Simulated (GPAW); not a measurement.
# How little is enough? Convergence of the optics of CdTe

Aim: the local-field cutoff that the static response and the spectrum of CdTe need.

Main program and level: GPAW 26.7.0; DFT, PBE, plane-wave PAW (GPAW data sets), scalar-relativistic, RPA, optical limit.

The database entry behind the starting cell differs from later determinations by our own check (an axis about 1.1 % short against later determinations), so it need not match the best structure at ambient conditions.

## (1) Set-up

Symmetry: F-43m, No. 216, cubic system. The conventional cell has a = 6.410 Å, b = 6.410 Å, c = 6.410 Å, α = 90.00°, β = 90.00°, γ = 90.00°. Te has 4 Cd at 2.78 Å nearest. Cd has 4 Te at 2.78 Å nearest. Farther neighbours and most contacts between anions are not listed.

Coordinates:

```
Te Cd
1.0
     0.00000    3.20500    3.20500
     3.20500    0.00000    3.20500
     3.20500    3.20500    0.00000
Te Cd
1 1
Cartesian
  4.8075 4.8075 4.8075
  0.0000 0.0000 0.0000
```

## (2) Spectrum

Local fields come from the short-wavelength part of the response; the cutoff sets how many plane waves describe it.

The input, df.py:

```python
from gpaw.response.df import DielectricFunction

df = DielectricFunction('full.gpw', frequencies={'type': 'nonlinear', 'domega0': 0.03, 'omega2': 8},
                        ecut=20,
                        eta=0.12,
                        nbands=46,
                        txt='df.txt')
for direction in ['x']:
    df.get_dielectric_function(xc='RPA', direction=direction, filename=f'df_{direction}.csv')
```

Command:

```sh
$ OMP_NUM_THREADS=1 python df.py
```

Numbers of over 12 decimals in the logs are rounded to 6 here.

Output:

```text
Using integrator: PointIntegrator
NonLinearFrequencyDescriptor(from 0.000 to 47.253 eV, 458 points)
Nonperiodic BCs:  [False False False]
Using integrator: PointIntegrator
NonLinearFrequencyDescriptor(from 0.000 to 47.253 eV, 458 points)
Nonperiodic BCs:  [False False False]

Calculating chi0 body with:
    Ground state adapter containing:
    Number of spins: 1
    Number of kpoints: 1331
    Number of irreducible kpoints: 56
    Number of completely occupied states: 9
    Number of partially occupied states: 9

    Linear response parametrization:
    q_c: [0.0, 0.0, 0.0]
[...]
Calculating chi0 optical extensions with:
    Ground state adapter containing:
    Number of spins: 1
    Number of kpoints: 1331
    Number of irreducible kpoints: 56
    Number of completely occupied states: 9
    Number of partially occupied states: 9

    Linear response parametrization:
    Number of frequency points: 458
    Planewave cutoff: 20.0
    Number of bands: 46
    Number of planewaves: 15
    Broadening (eta): 0.12
Integrating chi0 head and wings.

Symmetries of q_c:
    Direct symmetries (Uq -> q): 24
    Indirect symmetries (TUq -> q): 24
In total 48 allowed symmetries.

56 groups of equivalent kpoints. 95.792637% reduction.

Integral kind: spectral function wings
```

Wall time 14 s (1 thread of Arm Neoverse V1, shared host); peak memory 0.24 GiB.

The Im ε, E ∥ x has structure finer than the step of the table below, so its rows give means over 0.25 eV, whole bins alone (the curve runs from 0 to 14.0 eV). Peaks (eV: height): 1.591: 3.27, 2.663: 8.81, 3.220: 9.52, 4.561: 12.8, 6.334: 6.44.

Values under the direct gap are tails of Lorentzian lines. Im ε, E ∥ x against photon energy; means over each step:

```
photon energy (eV)  Im ε, E ∥ x
              0.25       0.0950
              0.50        0.291
              0.75         1.29
              1.00         1.36
              1.25        0.830
              1.50         2.40
              1.75         2.03
              2.00         2.78
              2.25         3.57
              2.50         5.62
              2.75         7.24
              3.00         6.63
              3.25         8.65
              3.50         6.23
              3.75         6.54
              4.00         7.30
              4.25         7.86
              4.50         11.6
              4.75         10.6
              5.00         9.50
              5.25         7.04
              5.50         4.56
              5.75         5.86
              6.00         5.80
              6.25         6.16
              6.50         5.41
              6.75         3.93
              7.00         3.64
              7.25         3.45
              7.50         3.16
              7.75         2.30
              8.00         2.31
              8.25         2.07
              8.50         1.83
              8.75         1.65
              9.00         1.54
              9.25         1.35
              9.50         1.21
              9.75         1.32
             10.00         1.29
             10.25         1.02
             10.50        0.937
             10.75        0.929
             11.00        0.990
             11.25        0.915
             11.50        0.881
             11.75        0.868
             12.00        0.749
             12.25        0.671
             12.50        0.634
             12.75        0.657
             13.00        0.717
             13.25        0.721
             13.50        0.715
             13.75        0.648
```

## (3) Local-field cutoff

This series holds local fields. The dielectric matrix grows with this cutoff, and its cost grows faster.

df.py, as its differences from that of step 2:

```diff
@@ -3,3 +3,3 @@
 df = DielectricFunction('full.gpw', frequencies={'type': 'nonlinear', 'domega0': 0.03, 'omega2': 8},
-                        ecut=20,
+                        ecut=35,
                         eta=0.12,
```

The other runs of the series differ from it in this setting alone.

```
local-field cutoff  electronic dielectric constant ε∞, mean over x, y and z (by symmetry where fewer were run)  against the last (%)  main peak (eV)  curve against the last (%)     time  memory (GiB)
             20 eV                                                                                       8.383                 +2.84            4.57                         4.8     14 s          0.24
             35 eV                                                                                       8.313                 +1.98            4.58                         2.6     14 s          0.24
             50 eV                                                                                       8.191                 +0.49            4.59                         0.6     14 s           0.3
             90 eV                                                                                       8.167                 +0.19            4.59                         0.2     19 s          0.62
            110 eV                                                                                       8.166                 +0.18            4.59                         0.2     23 s          0.82
            140 eV                                                                                       8.161                 +0.12            4.59                         0.1     39 s           1.6
            180 eV                                                                                       8.157                 +0.07            4.59                         0.1     66 s           2.6
            230 eV                                                                                       8.152                 +0.00            4.59                         0.0  2.8 min             6
```

The curve's departure is the area between Im ε of a run and of the last, over the area under the last, as far as both reach. Times are for 1 thread of Arm Neoverse V1, shared host.

The Im ε has structure finer than the step of the table below, so its rows give means over 0.5 eV, whole bins alone (the curve runs from 0 to 14.0 eV). Peaks (eV: height): 20 eV 1.59: 3.27, 2.66: 8.81, 3.22: 9.52, 4.56: 12.8, 6.33: 6.44; 110 eV 2.66: 8.04, 3.22: 8.81, 4.61: 12.6, 5.08: 10.7, 6.33: 6.66; 230 eV 1.59: 3.08, 2.66: 8.02, 3.22: 8.78, 4.61: 12.6, 5.08: 10.7, 6.33: 6.65.

The runs together. The Im ε by photon energy; means over each step:

```
photon energy (eV)  20 eV  110 eV  230 eV
               0.5  0.374   0.359   0.359
               1.0   1.31    1.26    1.26
               1.5   2.00    1.88    1.88
               2.0   2.71    2.48    2.48
               2.5   5.79    5.23    5.22
               3.0   7.15    6.54    6.52
               3.5   6.75    6.41    6.40
               4.0   7.18    6.89    6.87
               4.5   10.8    10.6    10.5
               5.0   9.18    9.72    9.71
               5.5   5.15    5.41    5.41
               6.0   5.95    6.08    6.08
               6.5   5.33    5.53    5.53
               7.0   3.61    3.71    3.71
               7.5   3.04    3.13    3.13
               8.0   2.25    2.33    2.33
               8.5   1.83    1.86    1.86
               9.0   1.52    1.52    1.52
               9.5   1.24    1.24    1.24
              10.0   1.26    1.26    1.26
              10.5  0.947   0.929   0.928
              11.0  0.966   0.925   0.921
              11.5  0.885   0.897   0.892
              12.0  0.753   0.784   0.780
              12.5  0.640   0.649   0.643
              13.0  0.709   0.700   0.691
              13.5  0.705   0.700   0.690
```

From 50 eV on, the result stays within 1 % of the last run, at 8.5 % of its time. The whole curve is within 5 % from 20 eV on.

## (4) Summary of results

| Item | Value |
| --- | --- |
| local-field cutoff | 50 eV (8.191, 14 s) |

Settings that hold the static response within 1 %: local-field cutoff: 50 eV. The cheapest run is off by 2.8 %. For the whole curve within 5 %: local-field cutoff: 20 eV. The other settings weren't varied here. Convergence concerns the numerics only. Excitons and phonon-assisted transitions are missing; PBE gaps are as a rule too small, which pulls the onset down and ε∞ up. Spin-orbit coupling is left out although heavy atoms are present. The sum runs over mesh points, so small or evenly spaced maxima can still be ripples of the mesh. The local-field cutoff is low, so local fields may not be converged. In this version of GPAW the matrix elements of the optical limit are incomplete, which can lower ε − 1 by up to a tenth where first-row anions or d states rule, and shift it by more in d metals.

[Machine, clock and banner lines and Python warnings are left out of the logs.]

[Logs are printed without paths, hosts, clocks, repeated set-up lines and the standing remarks that a program may print on its own settings, such as how far it seeks lower states.]

[Hosts, paths, dates, database ids (printed as entryN), source tags and the programs' standing remarks are cut or masked in the printed files.]
